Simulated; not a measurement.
# Ru_Al in AlH3 (R-3c), charge +1, part 2 of 2

How does the lattice of AlH3 (R-3c) respond to Ru_Al at charge +1, and which states lie at the filling edge? The model is a cell of 64 host atoms with 1 Al taken out and 1 Ru put in.

Plane-wave PAW DFT, PBEsol; relaxation and single points of a defect supercell at fixed charge in a uniform background.

So far: Set-up; Relaxing the atoms, PBEsol.

## 2. Relaxing the atoms, PBEsol (continued)

Level of this step: plane-wave PAW DFT, PBEsol; relaxation of all atoms of a defect supercell at fixed charge in a uniform background.

The steps of the relaxation:

```
step  energy less that of the first step (eV)  largest force component (eV/Å)
   1                                   0.0000                          1.6219
   2                                  -1.3399                          0.5653
   3                                  -1.6276                          0.5271
   4                                  -1.6507                          1.0844
   5                                  -1.8277                          0.3918
   6                                  -1.9450                          0.4255
   7                                  -1.9795                          0.1273
   8                                  -1.9868                          0.0916
   9                                  -1.9912                          0.0559
  10                                  -1.9932                          0.0489
  11                                  -1.9942                          0.0286
  12                                  -1.9948                          0.0280
  13                                  -1.9951                          0.0163
  14                                  -1.9953                          0.0086
```

The atoms that moved most (Å, from the sites as typed, ahead of the random displacement, the mean shift of all atoms taken out):

| atom | dx | dy | dz | length |
| --- | --- | --- | --- | --- |
| Ru58 | 0.263 | 0.010 | -0.336 | 0.427 |
| H56 | 0.290 | -0.121 | -0.256 | 0.405 |
| H28 | 0.114 | 0.308 | -0.232 | 0.402 |
| H13 | 0.090 | -0.288 | 0.240 | 0.386 |
| H38 | -0.113 | 0.320 | 0.015 | 0.339 |
| H39 | -0.184 | -0.014 | 0.115 | 0.218 |
| H48 | -0.017 | -0.153 | 0.125 | 0.198 |
| H52 | 0.126 | 0.076 | 0.118 | 0.189 |

The largest force component ends at 0.0086 eV/Å, within the tolerance of 0.01 eV/Å. The energy fell by 2.00 eV, counted from the randomly displaced start.

Neighbours of Ru58 at the end:

```
atom  distance (Å)
 H56         1.671
 H23         1.672
 H28         1.676
 H13         1.677
 H43         1.678
 H38         1.680
 H39         2.536
Al33         2.830
 H40         2.854
```

## 3. Single point

Defect states can disperse in a cell of this size, so the energy is taken again at a 2×2×2 shifted mesh, on the relaxed structure. This run also reports how far each state near the gap is spread, and the spin density at the nuclei.

The sampling is now a 2×2×2 shifted mesh.

Input file qp1_M2.point/input.yaml:

```yaml
crystal:
  checkpoint: "../qp1_M2.relax.run"
  host: checkpoint
total_charge: 1
basis:
  ecutwfc: 420
  xc_grid: 2
hamiltonian:
  xc: pbesol
kpoints:
  mp_grid: { grid: [2, 2, 2], shift: [0.5, 0.5, 0.5] }
magnetization:
  spin_polarized: true
  initial_magnetization: 2
  spin_locking: { lock_magnetization: hard }
scf:
  occupations: { method: fermi_dirac, width: 0.01 }
  max_iter: 100
output:
  forces: true
  eigenvalues: true
  charged_corrections:
    epsilon: [4.97, 4.97, 5.17]
    static_epsilon: [11.61, 11.61, 14.44]
    defect_position: [0.5, 0.5, 0.5]
  eigenstates: { localisation: true }
  populations: true
  efg: {}
  band_densities: [{ bands: [v1, v1] }, { bands: [c1, c1] }]
  write_density: true
  write_potential: true
  volumetric_format: npy
checkpoint:
  read: "../qp1_M2.relax.run"
  write: "../qp1_M2.point.run"
  compress: false
  write_wavefunctions: false
  write_every: 100000
```

Command:

```sh
$ dft run input.yaml --threads 2 --pin off --max-ram 3768MiB --backend cpu --events-out ev --progress --plain --runs-dir out
```

Numbers of over 12 decimals in the logs are rounded to 6 here.

The log of the run:

```text
[...]
crystal.checkpoint: the structure is that of <dir>, a `relax` run, at its step 14: its result, under pbesol at a charge of 1 e; 64 atoms read, 1 with a starting moment; crystal.structure_sha256 for this input is
Ru: output.efg is read without spin–orbit coupling, which moves field gradients at and beside such atoms by some per cent and up to a factor of two; PAW files take it under magnetization.noncollinear and magnetization.spin_orbit
[...]
Crystal: 64 atoms, lattice volume = 513.518 Å³
Basis set: ecut = 420 eV, 10017 PW (Γ), exchange–correlation on 128×128×128 points (8 copies of the dense FFT grid, shifted against one another)
Bands: 119, of which v1, the nominal top of the filled ones, is band 54 counted from 1 (53 counted from 0)
Symmetry: 1 space group operations
[...]
k-points: 4 of 8 (time reversal used)
[...]
Stability of the state it starts from, as read at its close in the collinear treatment: not read negative (Ritz values of 1 − χ₀K, real part plus size of imaginary part, from 1.1 to 1.6, by its mixing steps under no symmetry); [...]
Starting moments: Σ|m| = 2 μB on 1 of 64 sites; this step starts from the density that it was given
[...]
iter 1 solved again at ethr=1.06e-4 eV; its pass at ethr=3.10e-3 eV (dr2=1.15e-1 eV) is discarded
[...]
SCF iter   7: F=-14436.919552 eV  HF=-14436.919552 eV  |F-HF|=2.56e-9  |Δ(HF+E_count)|=   1.90e-7  Δρ=9.85e-7 (↑8.17e-7 ↓9.85e-7)  dr2=1.88e-8  dr2_m=7.45e-10  M=2.000 μB ∫|m|=2.046 μB  ethr=9.26e-11  ⟨swp⟩=12.4  Hψ=5674  notcnv=0
SCF 1 converged in 7 iterations: F = -14436.919552 eV  dr2 = 1.88e-8
[...]
SCF converged after 7 iterations
[...]
Magnetization: 2.0000 μB (55.0000 up, 53.0000 down)
Absolute magnetization: 2.0479 μB (∫|ρ↑−ρ↓|, with the PAW one-centre terms)
[...]
Per-site moments (μB) at R_I (Å): [(0.00253551, 0.716330), (0.00122771, 0.705105), (0.00232446, 0.720147), [... 61 left out ...]
Free energy (F): -14436.919552 eV
[...]
Internal energy: -14436.919552 eV  (E = F + TS)
E sigma→0 (E₀):  -14436.919552 eV
Fermi energy:    3.062727 (↑ 3.987244, ↓ 2.677076) eV
[...]
--- Forces (eV/Å), atoms counted from 1 ---
  atom   1  Al     0.02714792     0.02345916    -0.08836017
  atom   2  Al     0.01576515    -0.02114713    -0.01847552
  [... 10 atoms left out ...]
  atom  13  H      0.04768041     0.05451386     0.11007129
  [... 3 atoms left out ...]
  atom  17  Al     0.03379896    -0.01754651     0.14985893
  [... 5 atoms left out ...]
  atom  23  H      0.07837091    -0.09024487     0.09386043
  [... 3 atoms left out ...]
  atom  27  H     -0.00581160    -0.04713295    -0.06082284
  atom  28  H      0.02992107     0.03890496    -0.00823345
  [... 9 atoms left out ...]
  atom  38  H     -0.07370691     0.01319389     0.08043946
  atom  39  H     -0.02552361     0.06445971     0.01346650
  [... 3 atoms left out ...]
  atom  43  H     -0.17862390     0.13190194    -0.06607769
  [... 12 atoms left out ...]
  atom  56  H     -0.07048819    -0.11286977    -0.02800487
  [... 1 atom left out ...]
  atom  58  Ru     0.06387320    -0.00416348     0.06545189
  [... 6 atoms left out ...]
  max |Σ_I F_I| component: 4.47e-5 eV/Å
--- PAW observables at the nuclei: V_zz in 10²¹ V/m², potentials from the cell's mean, atoms counted from 1 ---
  [... 24 lines on atoms farther from the defect left out ...]
  atom  13  H  V_zz =    +1.217189   η = 0.3176   by run symmetry: allowed
            electrostatic potential = -38.234749 V   contact ρ = 2.818267 e/Å³   contact ρ_s (e/Å³): all electrons +0.042747, valence +0.042950
  [... 6 lines on atoms farther from the defect left out ...]
  atom  17  Al V_zz =    +1.421370   η = 0.4311   by run symmetry: allowed
[...]
atom  23  H  V_zz =    +1.181593   η = 0.2593   by run symmetry: allowed
[...]
atom  27  H  V_zz =    +1.179096   η = 0.2385   by run symmetry: allowed
[...]
atom  28  H  V_zz =    +1.261208   η = 0.0698   by run symmetry: allowed
[...]
atom  38  H  V_zz =    +0.917703   η = 0.6064   by run symmetry: allowed
[...]
atom  39  H  V_zz =    +0.860224   η = 0.3017   by run symmetry: allowed
[...]
atom  43  H  V_zz =    +1.298115   η = 0.1173   by run symmetry: allowed
[...]
atom  56  H  V_zz =    +1.337212   η = 0.0861   by run symmetry: allowed
[...]
atom  58  Ru V_zz =   -17.053148   η = 0.9626   by run symmetry: allowed
[...]
F Makov-Payne    = n/a  (the rows are of the electrons' constant alone; dft place-levels tells what screens the charge)
[...]
--- Band table (eV; the first three rows and the last of 8) ---
[...]
[... further k-points left out ...]
--- Löwdin populations: 64 sites ---
  site symbol       q [e]    m [muB]
     0     Al      2.3327     0.0159
     1     Al      2.3227     0.0130
  [... 10 atoms left out ...]
    12      H      1.1164     0.0309
  [... 3 atoms left out ...]
    16     Al      2.3487     0.0410
  [... 5 atoms left out ...]
    22      H      1.0796     0.0469
  [... 3 atoms left out ...]
    26      H      1.1882     0.0030
    27      H      1.0947     0.0541
  [... 9 atoms left out ...]
    37      H      1.0768     0.0227
    38      H      1.1467     0.0565
  [... 3 atoms left out ...]
    42      H      1.0962     0.0763
  [... 12 atoms left out ...]
    55      H      1.0969     0.0313
  [... 1 atom left out ...]
    57     Ru     15.5680     1.0629
  [... 6 atoms left out ...]
  spilling = 0.007816 (of n_electrons = 108.000000)
--- Band densities, each state counted as filled ---
  window                                       electrons  max residual (eV)  cut levels
  bands: [v1, v1]                    1.000000 + 1.000000             3.2e-4           0
  bands: [c1, c1]                    1.000000 + 1.000000             3.1e-4           0
```

Wall time 67 s (2 threads of Arm Neoverse V2, shared host); peak memory 1.3 GiB; 2.2 min of CPU time.

The column dr2 measures how far the density is from self-consistency, as an energy; F and HF (Harris–Foulkes) agree once it is small.

Under PBEsol at a 2×2×2 shifted mesh the largest force component on this structure is 0.18 eV/Å, so it isn't at rest in these settings.

From eigenstates.tsv, first k-point; energies on the run's zero. The participation number counts the atoms that a state is spread over, of 64; bands count from 0.

| spin | band | energy (eV) | occupation | participation | largest share on | share |
| --- | --- | --- | --- | --- | --- | --- |
| down | 47 | 1.362 | 1.00 | 34.9 | H5 | 0.07 |
| down | 48 | 1.416 | 1.00 | 31.4 | H13 | 0.07 |
| down | 49 | 1.586 | 1.00 | 38.2 | H4 | 0.05 |
| down | 50 | 1.623 | 1.00 | 35.9 | H61 | 0.05 |
| down | 51 | 1.650 | 1.00 | 36.3 | H60 | 0.06 |
| down | 52 | 2.188 | 1.00 | 3.9 | Ru58 | 0.49 |
| down | 53 | 3.211 | 0.00 | 5.4 | Ru58 | 0.41 |
| down | 54 | 3.497 | 0.00 | 6.4 | Ru58 | 0.36 |
| down | 55 | 5.135 | 0.00 | 46.3 | Al2 | 0.05 |
| down | 56 | 5.329 | 0.00 | 21.6 | Ru58 | 0.16 |
| down | 57 | 5.463 | 0.00 | 20.0 | Ru58 | 0.18 |
| up | 49 | 1.544 | 1.00 | 36.5 | H64 | 0.05 |
| up | 50 | 1.584 | 1.00 | 35.6 | H61 | 0.05 |
| up | 51 | 1.605 | 1.00 | 33.6 | H60 | 0.08 |
| up | 52 | 1.901 | 1.00 | 6.1 | Ru58 | 0.39 |
| up | 53 | 2.487 | 1.00 | 7.8 | Ru58 | 0.33 |
| up | 54 | 2.843 | 1.00 | 8.5 | Ru58 | 0.30 |
| up | 55 | 5.075 | 0.00 | 44.5 | Al49 | 0.06 |
| up | 56 | 5.173 | 0.00 | 24.1 | Ru58 | 0.15 |
| up | 57 | 5.263 | 0.00 | 16.9 | Ru58 | 0.20 |
| up | 58 | 5.680 | 0.00 | 54.7 | Al1 | 0.04 |
| up | 59 | 5.805 | 0.00 | 56.1 | Ru58 | 0.04 |

Under PBEsol at the first k-point of a 2×2×2 shifted mesh, the highest filled state is spin up, spread over 9 of 64 atoms, and the lowest empty one, 0.37 eV above it, is spin down, spread over 5 of 64 atoms.

Löwdin populations of the atoms near the centre, and their excess over far atoms of the same element, which can also hold differences between inequivalent host sites (the log counts sites from 0):

```
atom  distance from the centre (Å)  electrons  excess
Ru58                          0.43     15.568       -
 H28                          1.32      1.095  -0.097
 H56                          1.39      1.097  -0.094
 H23                          1.58      1.080  -0.112
 H43                          1.62      1.096  -0.095
 H13                          1.87      1.116  -0.075
 H38                          1.92      1.077  -0.115
 H39                          2.88      1.147  -0.045
```

The largest moments in the atoms' spheres: Ru58 0.53, H39 0.06, H43 0.04, H40 0.03, H28 0.03, H23 0.02 μB.

Contact couplings A = (2/3) μ0 ge μB gN μN ρs / (2S h), for each element's most abundant magnetic isotope:

| atom | isotope | distance from the centre (Å) | contact spin density (e/Å³) | A (MHz) |
| --- | --- | --- | --- | --- |
| H39 | 1H | 2.88 | 0.188 | 62.4 |
| H43 | 1H | 1.62 | 0.118 | 39.1 |
| H40 | 1H | 3.28 | 0.114 | 37.8 |
| Al10 | 27Al | 4.32 | 0.412 | 35.6 |
| H28 | 1H | 1.32 | 0.0809 | 26.8 |
| Al42 | 27Al | 4.65 | 0.248 | 21.4 |
| H23 | 1H | 1.58 | 0.0543 | 18.0 |
| Al1 | 27Al | 5.38 | 0.206 | 17.8 |
| H20 | 1H | 3.41 | 0.0516 | 17.1 |
| H11 | 1H | 3.38 | 0.0492 | 16.3 |

Spin density in the ac plane at fractional y = 0.500, through the centre, with atoms of H and Al and Ru within 0.45 Å of it.

Values in e/Å³, 13 rows by 16 columns, each cell a mean:
```
0.00 0.00 0.00 0.00 0.00 0.00 0.00 0.00 0.00 0.00 0.00 0.00 0.00 0.00 0.00 0.00
0.00 0.00 0.00 0.00 0.00 0.00 0.00 0.00 0.00 0.00 0.00 0.00 0.00 0.00 0.00 0.00
0.00 0.00 0.00 0.00 0.00 0.01 0.00 0.00 0.00 0.00 0.00 0.00 0.00 0.00 0.00 0.00
0.00 0.00 0.00 0.00 0.00 0.01 0.02 0.01 0.00 0.00 0.00 0.00 0.00 0.00 0.00 0.00
0.00 0.00 0.00 0.00 0.00 0.01 0.02 0.01 0.00 0.00 0.00 0.00 0.00 0.00 0.00 0.00
0.00 0.00 0.00 0.00 0.00 0.00 0.05 0.08 0.10 0.01 0.00 0.00 0.00 0.00 0.00 0.00
0.00 0.00 0.00 0.00 0.01 0.02 0.05 0.40 0.60 0.17 0.00 0.00 0.00 0.00 0.00 0.00
0.00 0.00 0.00 0.00 0.00 0.02 0.05 0.10 0.23 0.14 0.01 0.00 0.00 0.00 0.00 0.00
0.00 0.00 0.00 0.00 0.00 0.00 0.01 0.03 0.04 0.03 0.01 0.00 0.00 0.00 0.00 0.00
0.00 0.00 0.00 0.00 0.00 0.00 0.00 0.00 0.01 0.00 0.00 0.00 0.00 0.00 0.00 0.00
0.00 0.00 0.00 0.00 0.00 0.01 0.01 0.00 0.00 0.00 0.01 0.00 0.00 0.00 0.00 0.00
0.00 0.00 0.00 0.00 0.00 0.00 0.01 0.01 0.00 0.00 0.00 0.00 0.00 0.00 0.00 0.00
0.00 0.00 0.00 0.00 0.00 0.00 0.00 0.00 0.00 0.00 0.00 0.00 0.00 0.00 0.00 0.00
```
Columns run along a (9.3 Å), rows up along c (9.3 Å). Atoms in or near the plane, at fractional coordinates: H at (0.13, 0.29), H at (0.11, 0.80), Al at (0.00, 0.00), H at (0.36, 0.20), Al at (0.00, 0.50), H at (0.40, 0.65), H at (0.63, 0.26), H at (0.63, 0.79), Al at (0.50, 0.99), H at (0.90, 0.20), Ru at (0.52, 0.48), H at (0.87, 0.70).

Valence density in the ac plane at fractional y = 0.500, through the centre, with atoms of H and Al and Ru within 0.45 Å of it. It is the smooth field of the valence electrons, not physical close to the nuclei.

Ten steps, logarithmic in the rise over the least value, from '0' (0.0 e/Å³) to '9' (8.1 e/Å³), each cell a mean:
```
00122101122210012210011221
11111100012211111110000112
23221000001112222100000012
34321000000012333100000001
24432000000001344310122100
13442100111000134320123321
01232100123210013321024432
10011100134421001110013442
11000000124442100000012232
21100001234553210000011222
11110001235776422100011110
01221001235899742210012210
00121100124799963210001211
11111100012589974210000111
22221000001257764210000011
23331000000124554210000001
13442101121012344310012110
12343101233101245421013321
11233111244310124431013442
20011100134321012221012443
21000000123321000111001233
21100000112222111000011222
11111001111111121100111111
01221101122100122210012210
```
Columns run along a (9.3 Å), rows up along c (9.3 Å). Atoms in or near the plane, at fractional coordinates: H at (0.13, 0.29), H at (0.11, 0.80), Al at (0.00, 0.00), H at (0.36, 0.20), Al at (0.00, 0.50), H at (0.40, 0.65), H at (0.63, 0.26), H at (0.63, 0.79), Al at (0.50, 0.99), H at (0.90, 0.20), Ru at (0.52, 0.48), H at (0.87, 0.70).

Electrostatic potential energy in the ac plane at fractional y = 0.500, through the centre, with atoms of H and Al and Ru within 0.45 Å of it. With pseudopotentials it is smooth inside the atoms' cores, unlike the true potential.

Ten even steps from '_' (-22 eV) to '@' (8 eV), each cell a mean:
```
**++::++%%@@@@@@@@@@##--==**++::**%%@@@@@@@@@@##==--
----::==%%@@@@@@@@@@@@##------::++%%@@@@@@@@@@@@##==
++====**%%@@@@@@@@@@@@@@##++====**%%@@@@@@@@@@@@@@%%
%%##**##%%@@@@@@@@@@@@@@@@%%##**##%%@@@@@@@@@@@@@@@@
@@**--**@@@@@@@@@@@@@@@@@@@@%%++==%%@@@@@@@@@@@@@@@@
@@%%==++@@@@@@@@@@@@@@@@@@@@@@##--**@@@@@@@@####@@@@
@@@@@@%%@@@@@@@@@@%%##%%@@@@@@@@%%%%@@@@@@@@**--##@@
@@@@@@@@@@@@@@@@@@%%--++%%@@@@@@@@@@@@@@@@@@%%**##%%
%%@@@@@@@@@@@@@@@@%%**==##@@@@@@@@@@@@@@@@@@%%******
++##@@@@@@@@@@@@@@%%**==++##@@@@@@@@@@@@@@%%##==::--
--==##@@@@@@@@@@@@##--____::**%%@@@@@@@@@@@@##----==
**--==##@@@@@@@@@@##::________**%%@@@@@@@@@@%%++--**
++==::**%%@@@@@@@@%%++________..##@@@@@@@@@@@@##==--
--::::++%%@@@@@@@@@@%%--________++%%@@@@@@@@@@@@##==
**====**%%@@@@@@@@@@@@%%==..____++%%@@@@@@@@@@@@@@%%
%%##**##%%@@@@@@@@@@@@@@%%##++==**%%@@@@@@@@@@@@@@@@
@@%%==++%%@@@@@@@@@@@@@@@@@@%%====%%@@@@@@@@@@@@@@@@
@@@@**--##@@@@@@%%##%%@@@@@@@@--__--@@@@@@@@%%##%%@@
@@@@@@%%%%@@@@@@%%==--%%@@@@@@%%--::%%@@@@@@%%--==%%
@@@@@@@@@@@@@@@@@@##++##@@@@@@@@%%%%%%@@@@@@%%**==##
%%@@@@@@@@@@@@@@@@%%****##%%@@@@@@@@@@@@@@@@%%##****
++##@@@@@@@@@@@@%%##==----++##@@@@@@@@@@@@@@##==----
--==##@@@@@@@@@@@@##--::----==##@@@@@@@@@@@@##==::==
**--==##@@@@@@@@@@%%==--****--==%%@@@@@@@@@@%%++--++
```
Columns run along a (9.3 Å; values clipped at the 3rd and 97th percentile), rows up along c (9.3 Å). Atoms in or near the plane, at fractional coordinates: H at (0.13, 0.29), H at (0.11, 0.80), Al at (0.00, 0.00), H at (0.36, 0.20), Al at (0.00, 0.50), H at (0.40, 0.65), H at (0.63, 0.26), H at (0.63, 0.79), Al at (0.50, 0.99), H at (0.90, 0.20), Ru at (0.52, 0.48), H at (0.87, 0.70).

## 4. Outcome

| Quantity | Value |
| --- | --- |
| charge | +1 |
| total moment | 2.00 μB, locked in the input |
| energy over the lowest state of this charge, uncorrected | 1.62 eV |
| energy gained in the first finished relaxation of this state as set up | 2.00 eV, from the randomly displaced start |
| largest displacement from the ideal sites | 0.43 Å |
| neighbours of Ru58 | H 1.67, H 1.67, H 1.68, H 1.68, H 1.68, H 1.68 Å |
| move of Ru58 off its site | 0.43 Å |
| highest filled state at the first k-point | spin up, spread over 9 of 64 atoms |
| lowest empty state at the first k-point | 0.37 eV above it, spin down, spread over 5 of 64 atoms |

**Reading.** At charge +1 the cell relaxes by 2.00 eV from its start (a figure that depends in part on that start) in its first finished relaxation; after the last one (PBEsol) atoms stand up to 0.43 Å from the ideal sites; at the first k-point the highest filled state is spread over 9 of 64 atoms and the lowest empty one lies 0.37 eV above it. Another run of this charge, with another spin or start, lies 1.62 eV lower under PBEsol at a 2×2×2 shifted mesh, so this is not the ground state. The energy fell by 1.995 eV from the randomly displaced start; against the sites as typed, Ru58 ends farthest off, by 0.43 Å, once the mean shift is taken out. Keep in mind: the images are only 8.7 Å apart; PBEsol makes the gap too small and tends to spread out bound carriers; spin–orbit coupling, which can matter with heavy atoms, is left out; force components of up to 0.18 eV/Å remain in a run at the final settings.

[Logs are printed without paths, hosts, clocks, repeated set-up lines and the standing remarks that a program may print on its own settings, such as how far it seeks lower states.]

[Hosts, paths, dates, database ids (printed as entryN), source tags and the programs' standing remarks are cut or masked in the printed files.]

[A defect's name tells the site on which it was built; relaxed atoms can leave that site.]

[For some hosts the program warned that the k-mesh of the response run may be too coarse for force constants and the static dielectric constant; such warnings are not shown here.]
